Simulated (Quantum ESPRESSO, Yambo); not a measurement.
# Quasiparticle gap of AgBr (Fm-3m) in Yambo, part 2 of 3

How does a plane-wave GW calculation on AgBr (Fm-3m) run from the first input to the gap?

Quantum ESPRESSO 7.5 and Yambo 5.3.0; PBE and many-body steps on it, plane waves. Known limits of the many-body steps: not at the basis limit; d shell near the gap, gap tends to lie low; coarse k mesh.

So far. Step 2 (Ground state): The gap is indirect, with the least direct gap 1.84 eV higher. Step 3 (Bands along the symmetry lines): The gap is 0.588 eV, as in the run before at this level.

The database entry behind the starting cell differs from later determinations by our own check (about 0.6 % short of the room-temperature cell), so it need not match the best structure at ambient conditions.

### 4. Empty states on the mesh, 4×4×4 mesh, 272 bands

Level of this step: DFT, PBE with spin-orbit coupling, plane waves, norm-conserving pseudopotentials (Quantum ESPRESSO).

The sums over transitions need many empty states on a uniform mesh; this step solves for them.

File pw.in:

```
&control
  calculation = 'nscf'
  prefix = 'x'
  outdir = 'o'
  pseudo_dir = 'pseudo'
/
&system
  ibrav = 0
  nat = 2
  ntyp = 2
  ecutwfc = 74.0
  nbnd = 272
  force_symmorphic = .true.
  noncolin = .true.
  lspinorb = .true.
/
&electrons
  conv_thr = 1e-9
  electron_maxstep = 80
  diago_full_acc = .true.
  diago_thr_init = 5e-6
/
ATOMIC_SPECIES
  Ag 107.87 Ag.upf
  Br 79.904 Br.upf
CELL_PARAMETERS angstrom
  -0.0000000000 2.8701500000 2.8701500000
  2.8701500000 0.0000000000 2.8701500000
  2.8701500000 2.8701500000 0.0000000000
ATOMIC_POSITIONS crystal
  Ag 0.0000000000 0.0000000000 0.0000000000
  Br 0.5000000000 0.5000000000 0.5000000000
K_POINTS automatic
  4 4 4 0 0 0
```

Started as:

```sh
$ OMP_NUM_THREADS=1 mpirun -n 4 pw.x -nk 4 -in pw.in > pw.out
```

Output:

```text
[banner, memory and clock lines left out]
Program PWSCF v.7.5 starts

     Atomic positions and unit cell read from directory:
     o/x.save/

     Message from routine setup:
     using ibrav=0 with symmetry is DISCOURAGED, use correct ibrav instead

     G-vector sticks info

     bravais-lattice index     =            0
     lattice parameter (alat)  =       7.6704  a.u.
     unit-cell volume          =     319.1100 (a.u.)^3
     number of atoms/cell      =            2
     number of atomic types    =            2
     number of electrons       =        26.00
     number of Kohn-Sham states=          272
     kinetic-energy cutoff     =      74.0000  Ry
     charge density cutoff     =     296.0000  Ry
     Exchange-correlation= PBE
                           (   1   4   3   4   0   0   0)
     Non magnetic calculation with spin-orbit

     celldm(1)=   7.670408  celldm(2)=   0.000000  celldm(3)=   0.000000
     celldm(4)=   0.000000  celldm(5)=   0.000000  celldm(6)=   0.000000

     crystal axes: (cart. coord. in units of alat)
               a(1) = (  -0.000000   0.707107   0.707107 )
               a(2) = (   0.707107   0.000000   0.707107 )
               a(3) = (   0.707107   0.707107   0.000000 )

     reciprocal axes: (cart. coord. in units 2 pi/alat)
               b(1) = ( -0.707107  0.707107  0.707107 )
               b(2) = (  0.707107 -0.707107  0.707107 )
               b(3) = (  0.707107  0.707107 -0.707107 )
     Pseudo is Norm-conserving + core correction, Zval = 19.0
     Generated using ONCVPSP code by D. R. Hamann
     Using radial grid of 1538 points, 10 beta functions with:
     Pseudo is Norm-conserving + core correction, Zval =  7.0
     Generated using ONCVPSP code by D. R. Hamann
     Using radial grid of 1110 points, 10 beta functions with:
     Ag               19.00   107.87000     Ag( 1.00)
     Br                7.00    79.90400     Br( 1.00)

     48 Sym. Ops., with inversion, found

   Cartesian axes

     site n.     atom                  positions (alat units)
         1        Ag     tau(   1) = (   0.0000000   0.0000000   0.0000000  )
         2        Br     tau(   2) = (   0.7071068   0.7071068   0.7071068  )

     number of k points=     8
                       cart. coord. in units 2pi/alat
        k(    1) = (   0.0000000   0.0000000   0.0000000), wk =   0.0156250
        k(    2) = (   0.1767767   0.1767767  -0.1767767), wk =   0.1250000
        k(    3) = (  -0.3535534  -0.3535534   0.3535534), wk =   0.0625000
[...]
k(    7) = (  -0.7071068   0.0000000   0.0000000), wk =   0.0468750
        k(    8) = (  -0.7071068   0.3535534   0.0000000), wk =   0.0937500

     Dense  grid:    27317 G-vectors     FFT dimensions: (  45,  45,  45)

     The potential is recalculated from file :
     o/x.save/charge-density

     Starting wfcs are   28 randomized atomic wfcs +  244 random wfcs

     Band Structure Calculation

     End of band structure calculation

          k = 0.0000 0.0000 0.0000 (  3479 PWs)   bands (ev):

   -81.8368 -81.8368 -48.8906 -48.8906 -43.8085 -43.8085 -43.8085 -43.8085
    -6.8279  -6.8279   5.1326   5.1326   5.1326   5.1326   5.6624   5.6624
     5.6636   5.6636   5.6636   5.6636   5.9470   5.9470   6.4989   6.4989
[...]
[... 22 further rows ...]
[...]
k = 0.1768 0.1768-0.1768 (  3428 PWs)   bands (ev):

[...]
[... 22 further rows ...]
[...]
k =-0.3536-0.3536 0.3536 (  3426 PWs)   bands (ev):

[...]
[... 22 further rows ...]
   107.8484 107.8484 108.2646 108.2646 108.3601 108.3601 108.3638 108.3638
   108.4899 108.4899 108.5519 108.5519 110.6716 110.6716 110.6828 110.6828

          k = 0.3536 0.0000 0.0000 (  3479 PWs)   bands (ev):

     [... further k-points ...]

     highest occupied, lowest unoccupied level (ev):     8.3371    8.9246

     XML data file, pseudopotentials, collected wavefunctions
```

Run time: 53 s. Hardware: 4 MPI ranks of Arm Neoverse V1, shared host; peak memory 0.86 GiB.

Numbers from this step:

```
gap                                                           : 0.5875 eV
k of the valence top                                          : 0, 0, -0.5
k of the conduction bottom                                    : 0, 0, 0
least direct gap                                              : 2.426 eV
k points computed                                             : 8
lowest point of the top converged band, above the valence top : 99.4786 eV
```

On this mesh the gap is 0.588 eV.

### 5. Conversion and set-up

This step: Yambo 5.3.0; conversion and set-up on PBE with spin-orbit coupling, plane waves, norm-conserving pseudopotentials.

The states are converted to the many-body program's format and the q mesh is built.

Started as:

```sh
$ (cd o/x.save; p2y > p2y.log; mv SAVE ../..); yambo > setup.log
```

Output:

```text
 Yambo, version 5.3.0

 [02] CORE Variables Setup
 =========================

  [02.01] Unit cells
  ==================

  Cell kind             :  FCC
  Atoms in the cell     :  Ag  Br
  number of Ag atoms    :  1
  number of Br atoms    :  1

  List of atomic masses
  Mass of Ag    :  107.8700
  Mass of Br    :  79.90400

  List of atomic coordinates    : [cc]
  Ag1       :  0.000000  0.000000  0.000000  order 1
  Br1       :  5.423797  5.423797  5.423797  order 2

  Alat factors          :  5.423797  5.423797  5.423797 [a.u.]
  Direct lattice volume :  319.1100 [a.u.]
  Direct lattice vectors:  A[ 1 ]  A[ 2 ]  A[ 3 ]
   A[ 1 ]: -0.000000  1.000000  1.000000  [iru]
  -0.000000  5.423797  5.423797  [cc]
   A[ 2 ]:  1.000000  0.000000  1.000000  [iru]
   5.423797  0.000000  5.423797  [cc]
   A[ 3 ]:  1.000000  1.000000  0.000000  [iru]
   5.423797  5.423797  0.000000  [cc]

  Recip. lattice volume :  0.777319 [a.u.]
  Recip. lattice vectors:  B[ 1 ]  B[ 2 ]  B[ 3 ]
   B[ 1 ]: -0.500000  0.500000  0.500000  [iku]
  -0.579224  0.579224  0.579224  [cc]
   B[ 2 ]:  0.500000 -0.500000  0.500000  [iku]
   0.579224 -0.579224  0.579224  [cc]
   B[ 3 ]:  0.500000  0.500000 -0.500000  [iku]
   0.579224  0.579224 -0.579224  [cc]

  [02.02] Symmetries
  ==================

  Inversion symmetry    : yes
  Spatial inversion     : yes
  Inversion index       :  25
  K-space Time-reversal : no
  Magnetic symmetries   : no
  Group table correct   : yes
  Symmetries units      :  [cc]

   [S  1]:   1.0000     -0.32899E-17 -0.32899E-17 -0.32899E-17   1.0000      0.32899E-17  0.32899E-17  0.32899E-17   1.0000
   [S  2]:  -1.0000      0.32899E-17 -0.32899E-17  0.32899E-17  -1.0000      0.32899E-17 -0.32899E-17 -0.32899E-17   1.0000
   [S  3]:  -1.0000     -0.32899E-17  0.32899E-17  0.32899E-17   1.0000     -0.32899E-17 -0.32899E-17  0.32899E-17  -1.0000
[...]
[... 36 further rows ...]
   [S 47]: -0.32899E-17   1.0000      0.32899E-17  0.32899E-17 -0.32899E-17  -1.0000       1.0000      0.32899E-17 -0.32899E-17
   [S 48]: -0.32899E-17  -1.0000     -0.32899E-17  0.32899E-17  0.32899E-17   1.0000       1.0000     -0.32899E-17  0.32899E-17

  [02.03] Reciprocal space
  ========================

  nG shells         :  296
  nG charge         :  27317
  nG WFs            :   4210
  nC WFs            :   3479
  G-vecs. in first 29 shells:  [ Number ]
     1    9   15   27   51   59   65   89  113
    137   169   181   229   259   283   307   331   339
    387   411   459   531   537   561   609   645   701
    725   749
  ...
  Shell energy in first 29 shells:  [ mHa ]
    0.00000      503.250      671.000      1342.00      1845.25      2013.00      2684.00      3187.25      3355.00
    4026.00      4529.25      5368.00      5871.25      6039.00      6710.00      7213.25      7381.01      8052.01
[...]
BZ  K-points                                      :   64

  K/Q-points units:
  rlu = crystal or reduced units; cc = cartesian coordinates; iku = interal k-units

  K [1]          [rlu]:  0.000000  0.000000  0.000000
         WF components:   3479
  K [2]          [rlu]: -0.51475E-17 -0.51475E-17  0.25000
         WF components:   3428
  K [3]          [rlu]:  0.10295E-16  0.10295E-16 -0.50000
         WF components:   3426
  K [4]          [rlu]: -0.11010E-17  0.25000      0.25000
         WF components:   3479
  K [5]          [rlu]:  0.19239E-16  0.25000     -0.50000
         WF components:   3417
  [... 2 further k-points ...]
  K [8]          [rlu]:  0.250000 -0.500000 -0.250000
         WF components:   3400

  [02.05] Energies & Occupations
  ==============================

  [X] === General ===
  [X] Electronic Temperature                        :  0.000000  0.000000 [eV K]
  [X] Bosonic    Temperature                        :  0.000000  0.000000 [eV K]
  [X] Finite Temperature mode                       : no
  [X] El. density                                   :  0.54983E+24 [cm-3]
  [X] Fermi Level                                   :  8.337097 [eV]

  [X] === Gaps and Widths ===
  [X] Conduction Band Min                           :  0.587549 [eV]
  [X] Valence Band Max                              :  0.000000 [eV]
  [X] Filled Bands                                  :  26
  [X] Empty Bands                                   :   27  272
  [X] Direct Gap                                    :  2.425749 [eV]
  [X] Direct Gap localized at k                     :  1
  [X] Indirect Gap                                  :  0.587549 [eV]
  [X] Indirect Gap between kpts                     :  3  1
  [X] Last valence band width                       :  2.180754 [eV]
  [X] 1st conduction band width                     :  4.307942 [eV]

  E @ K [1]:  [eV]
  -90.17394 -90.17394 -57.22770 -57.22770 -52.14558 -52.14558 -52.14558 -52.14558
  -15.16505 -15.16505  -3.20450  -3.20450  -3.20450  -3.20450  -2.67474  -2.67474
  -2.673545 -2.673545 -2.673545 -2.673545 -2.390133 -2.390133 -1.838201 -1.838201
[...]
occ @ K [1]
[...]
E @ K [2]:  [eV]
[...]
occ @ K [2]
[...]
E @ K [3]:  [eV]
[...]
occ @ K [3]
[...]
E @ K [4]:  [eV]
[...]
occ @ K [4]
[...]
E @ K [5]:  [eV]
[...]
occ @ K [5]
[...]
[... 2 further k-points ...]
  E @ K [8]:  [eV]
[...]
occ @ K [8]
[...]
0.000000  0.000000  0.000000  0.000000  0.000000  0.000000  0.000000  0.000000
   0.000000  0.000000  0.000000  0.000000  0.000000  0.000000  0.000000  0.000000

 [03] Transferred momenta grid and indexing
 ==========================================

 IBZ Q-points                                      :   8
 BZ  Q-points                                      :   64

 K/Q-points units:
 rlu = crystal or reduced units; cc = cartesian coordinates; iku = interal k-units

 Q [1]          [rlu]:  0.000000  0.000000  0.000000
 Q [2]          [rlu]:  0.11377E-17  0.11377E-17  0.25000
 Q [3]          [rlu]: -0.22755E-17 -0.22755E-17 -0.50000
[...]
Q [7]          [rlu]:  0.22019E-17 -0.50000     -0.50000
 Q [8]          [rlu]:  0.250000 -0.500000 -0.250000

  [03.01] X indexes
  =================

   [03.01.01] Sigma indexes
   ========================

 [06] Game Over & Game summary
```

(Part 2 of 3 ends here.)

[Paths, hosts, dates, memory and timing lines, banners, echoed tables and standing remarks are left out of the program output.]

[Logs are printed without paths, hosts, clocks, repeated set-up lines and the standing remarks that a program may print on its own settings, such as how far it seeks lower states.]

[Runs of the session that timed out or met a known fault of the program may be left out.]

[Hosts, paths, dates, database ids (printed as entryN), source tags and the programs' standing remarks are cut or masked in the printed files.]
